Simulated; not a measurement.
# Charge state 0 of In_Ga in Ga2O3 (R-3c), part 2 of 2

Wanted: the geometry of In_Ga at charge 0 in Ga2O3 (R-3c), and the states that it brings. We take a cell of 80 host atoms with 1 Ga taken out and 1 In put in.

Plane-wave PAW DFT, PBEsol; relaxation and single points of a defect supercell.

So far: Set-up; Relaxation, PBEsol.

### Step 3. Single point

Level of this step: plane-wave PAW DFT, PBEsol; single point of a neutral defect supercell on the structure relaxed with PBEsol; PAW set soft_1.

The relaxed structure is kept and the sampling changed to a 2×2×2 shifted mesh. This run also reports how far each state near the gap is spread.

The sampling is now a 2×2×2 shifted mesh.

q0.point/input.yaml reads:

```yaml
crystal:
  checkpoint: "../q0.relax.run"
  host: checkpoint
basis:
  ecutwfc: 420
  xc_grid: 2
hamiltonian:
  xc: pbesol
  pseudopotentials: { kind: paw, paw: { folder: soft_1 }, xc_functional: pbe }
kpoints:
  mp_grid: { grid: [2, 2, 2], shift: [0.5, 0.5, 0.5] }
scf:
  occupations: { method: fermi_dirac, width: 0.01 }
  max_iter: 60
output:
  forces: true
  eigenvalues: true
  charged_corrections:
    epsilon: [4.48, 4.48, 4.34]
    static_epsilon: [13.08, 13.08, 18.82]
    defect_position: [0.572138, 0.572138, 0.572138]
  eigenstates: { localisation: true }
  populations: true
  band_densities: [{ bands: [v1, v1] }, { bands: [c1, c1] }]
  write_density: true
  write_potential: true
  volumetric_format: npy
checkpoint:
  read: "../q0.relax.run"
  write: "../q0.point.run"
  compress: false
  write_wavefunctions: false
  write_every: 100000
```

Started as:

```bash
$ dft run input.yaml --threads 4 --pin off --max-ram 15073MiB --backend cpu --events-out ev --progress --plain --runs-dir out
```

Numbers of over 12 decimals in the logs are rounded to 6 here.

The log of the run:

```text
[...]
crystal.checkpoint: the structure is that of <dir>, a `relax` run, at its step 5: its result, under pbesol at a charge of 0 e; 80 atoms read, 0 with a starting moment; crystal.structure_sha256 for this input is
[...]
Crystal: 80 atoms, lattice volume = 776.784 Å³
Basis set: ecut = 420 eV, 15215 PW (Γ), exchange–correlation on 144×144×144 points (8 copies of the dense FFT grid, shifted against one another)
Bands: 432, of which v1, the nominal top of the filled ones, is band 352 counted from 1 (351 counted from 0)
Symmetry: 1 space group operations
[...]
k-points: 4 of 8 (time reversal used)
[...]
SCF iter   6: F=-148515.350170 eV  HF=-148515.350170 eV  |F-HF|=3.04e-8  |Δ(HF+E_count)|=   8.59e-7  Δρ=2.83e-6  dr2=7.89e-8  ethr=1.42e-11  ⟨swp⟩=5.2  Hψ=11165  notcnv=0
SCF 1 converged in 6 iterations: F = -148515.350170 eV  dr2 = 7.89e-8
[...]
SCF converged after 6 iterations
Free energy (F): -148515.350170 eV
[...]
Internal energy: -148515.350170 eV  (E = F + TS)
E sigma→0 (E₀):  -148515.350170 eV
Fermi energy:    10.655438 eV
[...]
--- Forces (eV/Å), atoms counted from 1 ---
  atom   1  Ga     0.00135858    -0.00057484     0.00528028
  atom   2  Ga    -0.00002964    -0.00210627     0.00126414
  [... 8 atoms left out ...]
  atom  11  Ga    -0.01026025     0.00466325    -0.00287114
  [... 23 atoms left out ...]
  atom  35  O     -0.03466199     0.02485016    -0.00257231
  [... 3 atoms left out ...]
  atom  39  O      0.01074754     0.01868255     0.00083832
  [... 1 atom left out ...]
  atom  41  Ga    -0.00548663    -0.00157498    -0.00189024
  [... 15 atoms left out ...]
  atom  57  O      0.00028405    -0.03256902     0.00274177
  [... 2 atoms left out ...]
  atom  60  O     -0.01845076    -0.00066612     0.00097403
  [... 5 atoms left out ...]
  atom  66  O      0.03529107     0.01174908    -0.00239594
  [... 1 atom left out ...]
  atom  68  O      0.01488118    -0.01450971     0.00179154
  [... 4 atoms left out ...]
  atom  73  In    -0.00489080    -0.00178296     0.00541497
  atom  74  Ga    -0.00211871    -0.00632809    -0.01658031
  [... 6 atoms left out ...]
  max |Σ_I F_I| component: 1.56e-5 eV/Å
--- Band table (eV) ---
[...]
[... further k-points left out ...]
--- Löwdin populations: 80 sites ---
  site symbol       q [e]
     0     Ga     11.9862
     1     Ga     11.9768
  [... 8 atoms left out ...]
    10     Ga     11.9823
  [... 23 atoms left out ...]
    34      O      6.6648
  [... 3 atoms left out ...]
    38      O      6.6624
  [... 1 atom left out ...]
    40     Ga     11.9824
  [... 15 atoms left out ...]
    56      O      6.6647
  [... 2 atoms left out ...]
    59      O      6.6624
  [... 5 atoms left out ...]
    65      O      6.6648
  [... 1 atom left out ...]
    67      O      6.6623
  [... 4 atoms left out ...]
    72     In     11.7932
    73     Ga     11.9850
  [... 6 atoms left out ...]
  spilling = 0.002511 (of n_electrons = 704.000000)
--- Band densities, each state counted as filled ---
  window                                       electrons  max residual (eV)  cut levels
  bands: [v1, v1]                               2.000000             2.3e-9           0
  bands: [c1, c1]                               2.000000             5.1e-5           0
```

Wall time 2.4 min (4 threads of Arm Neoverse V1, shared host); peak memory 5.8 GiB; 9.3 min of CPU time.

Reading the cycles: dr2 is the Hartree energy of the density residual (eV), the measure of convergence; HF is the Harris–Foulkes estimate of the energy, which meets the free energy F at convergence.

Under PBEsol at a 2×2×2 shifted mesh the largest force component on this structure is 0.04 eV/Å.

States next to the filling edge at the first k-point, on the run's own zero (eigenstates.tsv). The participation number counts the atoms that a state is spread over, of 80; bands count from 0.

```
spin  band  energy (eV)  occupation  participation  largest share on  share
both   346        8.877        2.00           36.2               O46   0.06
both   347        8.895        2.00           35.2               O30   0.05
both   348        8.907        2.00           43.7               O75   0.04
both   349        8.907        2.00           37.7               O50   0.05
both   350        8.997        2.00           24.5               O35   0.07
both   351        9.025        2.00           22.9               O39   0.08
both   352       12.251        0.00           79.5              In73   0.02
both   353       14.079        0.00           78.9              In73   0.02
both   354       15.177        0.00           26.8              In73   0.14
both   355       15.180        0.00           68.2              Ga41   0.03
both   356       15.225        0.00           68.5              Ga44   0.02
```

Under PBEsol at the first k-point of a 2×2×2 shifted mesh, the highest filled state is spread over 23 of 80 atoms, and the lowest empty one, 3.23 eV above it, is spread over 79 of 80 atoms.

Valence electrons by atom (Löwdin), nearest atoms first, with the excess over far atoms of the same element, which can also hold differences between inequivalent host sites (the log counts sites from 0):

```
atom  distance from the centre (Å)  electrons  excess
In73                          0.08     11.793       -
 O57                          2.09      6.665   0.020
 O35                          2.09      6.665   0.020
 O66                          2.09      6.665   0.020
 O39                          2.15      6.662   0.017
 O60                          2.15      6.662   0.017
 O68                          2.15      6.662   0.017
Ga74                          2.85     11.985   0.008
```

Smooth density of the highest filled band in the ac plane at fractional y = 0.572, through the centre, with atoms of Ga and O and In within 0.45 Å of it.

Ten steps, logarithmic in the rise over the least value, from '_' (0.000 Å⁻³) to '@' (0.057 Å⁻³), each cell a mean:
```
______________________......________________________________
______..::::::::____..::==++==::____::::::::::______________
______..::--**++--..__::++####**--..::==++====--..____::::..
--..____::::##%%**::__..--**@@@@**--..--++++++==::____::====
++==..______--++++--..::==**##%%##++::__::------::____..==++
--==::..______::--::....--**%%%%**==..____........______..::
..::..____________..____..--++##**==..______________________
______________..______..____..----::............____________
__..______....::::..__..::....**##++..::------==--..________
..----..__....--==--....::::::##%%%%**::--==--====--..______
__::==--____..::----::..::::..++%%@@%%++..------====::______
____....________..::::____......==##%%++____....::--::______
______......______________________::==--::..______....______
______::--==--..________......____::++**##++::______________
______::==****++::______::====--..::++%%@@@@++::..____......
::..____::++##**==::____::==##**==..--**%%@@****==..__..::--
----..____::======::____::--**##**--....--==##%%**--....----
::--::..____....::..____..--======--::____::++##**==..__..::
......____________________..----::....______::--==--..____..
____________..________________......____________....________
__________....::..______________..______....::..____________
__::--..____..::::..........____----..__..::----::__________
__..--::______..::::..........__::==--____..::::::..________
______..________......______....__....________....__________
```
Columns run along a (10.7 Å), rows up along c (10.7 Å). Atoms in or near the plane, at fractional coordinates: Ga at (0.07, 0.07), O at (0.22, 0.37), O at (0.47, 0.28), Ga at (0.07, 0.57), O at (0.22, 0.87), O at (0.47, 0.79), Ga at (0.57, 0.07), O at (0.74, 0.36), O at (0.97, 0.28), In at (0.57, 0.57), O at (0.72, 0.87), O at (0.97, 0.78).

Smooth density of the lowest empty band in the ac plane at fractional y = 0.572, through the centre, with atoms of Ga and O and In within 0.45 Å of it.

Values in units of 1e-2 Å⁻³, 13 rows by 16 columns, each cell a mean:
```
 0.2  0.2  0.2  0.1  0.2  0.2  0.1  0.1  0.2  0.2  0.2  0.1  0.1  0.2  0.1  0.1
 0.1  0.1  0.3  1.2  0.2  0.2  0.1  0.2  0.1  0.1  0.4  1.1  0.2  0.2  0.1  0.1
 0.7  0.1  0.2  0.5  0.3  0.1  0.1  0.8  0.9  0.1  0.2  0.5  0.2  0.1  0.1  0.6
 0.3  0.1  0.3  0.4  0.3  0.2  0.3  0.3  0.3  0.1  0.3  0.4  0.3  0.1  0.2  0.2
 0.5  0.4  0.2  0.1  0.2  0.2  0.3  0.6  0.4  0.3  0.2  0.2  0.2  0.2  0.2  0.4
 0.1 -1.2  0.4  0.1  0.1  0.1  0.2  0.5  0.2 -0.2  0.3  0.1  0.1  0.1  0.1  0.2
 0.3  0.4  0.4  0.2  0.1  0.1  0.2  0.3  0.6  0.4  0.4  0.3  0.1  0.1  0.1  0.1
 0.1  0.1  0.3  0.4  0.1  0.2  0.1  0.1  0.2  0.2  0.2  0.4  0.2  0.3  0.1  0.1
 0.3  0.1  0.2  1.1  0.3  0.1  0.1  0.6  0.4  0.1  0.2  1.3  0.4  0.1  0.1  0.5
 0.6  0.1  0.3  0.3  0.1  0.1  0.1  0.3  0.7  0.1  0.2  0.3  0.2  0.1  0.1  0.3
 0.3  0.2  0.2  0.3  0.3  0.2  0.2  0.3  0.3  0.2  0.2  0.3  0.3  0.2  0.1  0.3
 0.2 -0.4  0.3  0.1  0.1  0.1  0.1  0.3  0.2 -0.4  0.3  0.1  0.1  0.1  0.1  0.3
 0.4 -0.3  0.5  0.2  0.0  0.0  0.1  0.2  0.4 -0.4  0.5  0.2  0.0  0.0  0.1  0.1
```
Columns run along a (10.7 Å), rows up along c (10.7 Å). Atoms in or near the plane, at fractional coordinates: Ga at (0.07, 0.07), O at (0.22, 0.37), O at (0.47, 0.28), Ga at (0.07, 0.57), O at (0.22, 0.87), O at (0.47, 0.79), Ga at (0.57, 0.07), O at (0.74, 0.36), O at (0.97, 0.28), In at (0.57, 0.57), O at (0.72, 0.87), O at (0.97, 0.78).

Valence density in the ac plane at fractional y = 0.572, through the centre, with atoms of Ga and O and In within 0.45 Å of it. It is the smooth field of the valence electrons, not physical close to the nuclei.

Values in e/Å³, 13 rows by 16 columns, each cell a mean:
```
 0  0  1  0  0  0  0  0  0  0  1  0  0  0  0  0
 0  0  1  3  1  0  0  1  0  0  1  3  1  0  0  1
 2  0  0  1  1  0  0  2  2  0  0  1  1  0  0  2
 1  0  0  0  0  0  0  0  1  0  0  0  0  0  0  0
 2  1  0  1  0  0  0  1  3  1  0  0  0  0  0  0
 7 22  2  0  1  0  0  0  5  8  2  0  1  0  0  0
 0  2  1  0  0  0  0  0  0  2  2  0  0  0  0  0
 0  0  1  1  0  0  0  0  0  0  1  1  0  0  0  0
 1  0  1  3  1  0  0  2  1  0  1  3  2  0  0  2
 2  0  0  1  1  0  0  1  2  0  0  1  1  0  0  1
 1  0  0  0  0  0  0  0  1  0  0  0  0  0  0  0
 7 12  1  1  1  0  0  0  7 12  1  1  0  0  0  0
 2 12  2  0  0  0  0  0  2 13  2  0  0  0  0  0
```
Columns run along a (10.7 Å), rows up along c (10.7 Å). Atoms in or near the plane, at fractional coordinates: Ga at (0.07, 0.07), O at (0.22, 0.37), O at (0.47, 0.28), Ga at (0.07, 0.57), O at (0.22, 0.87), O at (0.47, 0.79), Ga at (0.57, 0.07), O at (0.74, 0.36), O at (0.97, 0.28), In at (0.57, 0.57), O at (0.72, 0.87), O at (0.97, 0.78).

### Step 4. What came out

* charge: 0
* total moment: none, the run has no spin polarisation
* energy gained in the first finished relaxation of this state as set up: 2.38 eV, from the randomly displaced start
* largest displacement from the ideal sites: 0.16 Å
* neighbours of In73: O 2.06, O 2.06, O 2.06, O 2.21, O 2.21, O 2.21 Å
* move of In73 off its site: 0.08 Å
* highest filled state at the first k-point: spread over 23 of 80 atoms
* lowest empty state at the first k-point: 3.23 eV above it, spread over 79 of 80 atoms

**Reading.** At charge 0 the cell relaxes by 2.38 eV from its start (a figure that depends in part on that start) in its first finished relaxation; after the last one (PBEsol) atoms stand up to 0.16 Å from the ideal sites; at the first k-point the highest filled state is spread over 23 of 80 atoms and the lowest empty one lies 3.23 eV above it. place-levels (PBEsol) holds charge 0 at 0 μB, and puts (+1/0) at 0.00 eV (with band filling) and (0/−1) at 2.71 eV (with band filling) above the valence top, with a gap of 2.70 eV. The energy fell by 2.381 eV from the randomly displaced start; against the sites as typed, O66 ends farthest off, by 0.16 Å, once the mean shift is taken out. Limits: PBEsol makes the gap too small and tends to spread out bound carriers; spin–orbit coupling, which can matter with heavy atoms, is left out.

[Logs are printed without paths, hosts, clocks, repeated set-up lines and the standing remarks that a program may print on its own settings, such as how far it seeks lower states.]

[Hosts, paths, dates, database ids (printed as entryN), source tags and the programs' standing remarks are cut or masked in the printed files.]

[A defect's name tells the site on which it was built; relaxed atoms can leave that site.]

[For some hosts the program warned that the k-mesh of the response run may be too coarse for force constants and the static dielectric constant; such warnings are not shown here.]
